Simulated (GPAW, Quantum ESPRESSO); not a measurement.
The S K edge of atom 1 in Na2S (Fm-3m), with 8 Na at 2.83 Å (cubic, site symmetry m-3m), was computed in 2 ways: full core hole (charged cell) and no core hole. Program and functional: Quantum ESPRESSO XSpectra, LDA, Lorentzian half width 0.3 eV up to 4 eV, rising linearly to 2.5 eV at 25 eV; cells of 3 and 12 atoms (the run without a hole in the smaller).

Each run is counted from its own lowest empty level or Fermi level and scaled to a mean of 1 over its first 20 eV. (XSpectra's own axis starts at xe0, in the gap; it has been shifted.)

```csv
E (eV),run 1,run 2
-2.0,0.03,0.03
-1.5,0.04,0.03
-1.0,0.04,0.04
-0.5,0.06,0.05
0.0,0.08,0.08
0.5,0.15,0.14
1.0,0.27,0.26
1.5,0.45,0.47
2.0,0.89,0.81
2.5,0.91,1.03
3.0,0.95,0.69
3.5,1.30,0.98
4.0,1.71,1.23
4.5,1.87,1.43
5.0,1.68,1.77
5.5,1.25,1.46
6.0,0.87,1.14
6.5,0.72,1.03
7.0,0.71,0.92
7.5,0.72,0.82
8.0,0.78,0.77
8.5,0.87,0.78
9.0,0.98,0.84
9.5,1.15,0.93
10.0,1.32,1.00
10.5,1.37,1.10
11.0,1.32,1.24
11.5,1.22,1.33
12.0,1.14,1.29
12.5,1.09,1.16
13.0,1.06,1.07
13.5,1.06,1.06
14.0,1.09,1.11
14.5,1.12,1.15
15.0,1.11,1.15
15.5,1.06,1.12
16.0,1.01,1.08
16.5,0.98,1.05
17.0,0.96,1.03
17.5,0.94,1.03
18.0,0.92,1.03
18.5,0.91,1.01
19.0,0.91,0.99
19.5,0.89,0.97
20.0,0.87,0.94
20.5,0.84,0.91
21.0,0.81,0.88
21.5,0.78,0.85
22.0,0.76,0.81
22.5,0.73,0.77
23.0,0.71,0.74
23.5,0.70,0.71
24.0,0.69,0.68
24.5,0.68,0.66
25.0,0.69,0.65
25.5,0.70,0.65
26.0,0.72,0.66
26.5,0.76,0.68
27.0,0.80,0.70
27.5,0.84,0.73
28.0,0.87,0.76
28.5,0.90,0.79
29.0,0.93,0.82
29.5,0.96,0.84
30.0,0.98,0.86
30.5,1.00,0.87
31.0,1.00,0.88
31.5,1.00,0.88
32.0,0.99,0.88
```

The database entry behind the starting cell differs from later determinations by our own check (about 0.15 % long), so it need not match the best structure at ambient conditions.

Which run is which?

Run 1: full core hole (charged cell) (area from −2 to 6 eV 6.0, main maxima 4.5 eV (1.89), 10.4 eV (1.37) and 14.7 eV (1.12)). Run 2: no core hole (area from −2 to 6 eV 5.5, main maxima 2.0 eV (0.82), 2.6 eV (1.07), 5.0 eV (1.77), 11.6 eV (1.34) and 14.8 eV (1.15)). With each curve scaled to its own mean, the area from −2 to 6 eV with the hole is 6.0 against 5.5, and the centre of weight from −1 to 20 eV moves by -0.3 eV (first and strongest maxima below 20 eV: 2.0 eV (0.82), 5.0 eV (1.77), 11.6 eV (1.34) and 14.8 eV (1.15) without the hole, 4.5 eV (1.89), 10.4 eV (1.37) and 14.7 eV (1.12) with it); the shape changes all the same, by 16 % r.m.s.

Wall times in the study that this comes from, which may hold more runs than are used here (LDA, Na2S, cutoff 62 Ry), on shared hosts:

| program | run | atoms | k-mesh | core hole | hardware | wall time |
| --- | --- | --- | --- | --- | --- | --- |
| Quantum ESPRESSO's pw.x | SCF | 3 | 7×7×7 | – | 4 MPI ranks of Arm Neoverse V1 | 6.2 s |
| Quantum ESPRESSO's xspectra.x | a stored spectrum broadened anew | 3 | 6×6×6 | – | 1 thread of Arm Neoverse V1 | 3.2 s |
| Quantum ESPRESSO's pw.x | SCF | 12 | 3×3×3 | FCH | 4 MPI ranks of Arm Neoverse V1 | 19 s |
| Quantum ESPRESSO's xspectra.x | a stored spectrum broadened anew | 12 | 4×4×4 | FCH | 1 thread of Arm Neoverse V1 | 1.7 s |

Each time is that of one step. Some steps read the files of earlier runs, which need not all be listed here.

[Banner, clock and machine lines of the logs are left out without a mark of their own.]

[Logs are printed without paths, hosts, clocks, repeated set-up lines and the standing remarks that a program may print on its own settings, such as how far it seeks lower states.]

[Hosts, paths, dates, database ids (printed as entryN), source tags and the programs' standing remarks are cut or masked in the printed files.]

[Lists of maxima count a maximum above −3 eV only where it reaches 4 % of the highest in the window and stands out from its surroundings by 2 % of it (1.5 % where it reaches 55 %); shoulders and weaker maxima are passed over, and of the rest the first, up to two pre-edge ones and the few strongest are named.]

[This study's Quantum ESPRESSO runs used version 7.5.]
